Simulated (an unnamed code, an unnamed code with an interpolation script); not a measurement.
An input for the unnamed code (TlInSe2 (I4/mcm)):

```yaml
crystal:
  lattice:
    - [-4.032, 4.032, 3.4165]
    - [4.032, -4.032, 3.4165]
    - [4.032, 4.032, -3.4165]
  atoms:
    - { symbol: Tl, position: [0.25, 0.25, 0.0] }
    - { symbol: Tl, position: [0.75, 0.75, 0.0] }
    - { symbol: In, position: [0.75, 0.25, 0.5] }
    - { symbol: In, position: [0.25, 0.75, 0.5] }
    - { symbol: Se, position: [0.674, 0.174, 0.848] }
    - { symbol: Se, position: [0.174, 0.326, 0.5] }
    - { symbol: Se, position: [0.326, 0.826, 0.152] }
    - { symbol: Se, position: [0.826, 0.674, 0.5] }
kpoints:
  mp_grid: { grid: [4, 4, 4] }
hamiltonian:
  xc: lda
  pseudopotentials: { kind: paw, paw: { folder: soft_1 }, xc_functional: pbe }
scf:
  occupations: { method: fixed }
gw:
  n_empty_bands: 747
  ecut_chi: 130.0
  qp_bands: [v14, c7]
  screening: { model: godby_needs }
```

```sh
dft run input.yaml --threads 2 --pin off --max-ram 92160MiB --backend cuda --events-out ev --progress --plain --runs-dir out --devices 1 --max-vram 13GiB
```

Estimate wall time and host memory on 1 × NVIDIA H100 80GB HBM3 (shared by 6 runs) with 2 threads of AMD EPYC 7R13 (Zen 3), shared host.

It took 6.4 min; on shared hardware allow 3.2 min to 13 min. Peak host memory was 7.8 GiB. The sizes that set the cost: 4367 plane waves a state, 13 irreducible k points, 805 bands summed, 743 plane waves in the screening and 9 SCF cycles.

The screening grows as filled bands × empty bands × pairs of k points, times the square of the screening basis for the matrix.

[Paths, hosts, dates, memory and timing lines, banners, echoed tables and standing remarks are left out of the program output.]

[Logs are printed without paths, hosts, clocks, repeated set-up lines and the standing remarks that a program may print on its own settings, such as how far it seeks lower states.]

[Runs of the session that timed out or met a known fault of the program may be left out.]

[Hosts, paths, dates, database ids (printed as entryN), source tags and the programs' standing remarks are cut or masked in the printed files.]
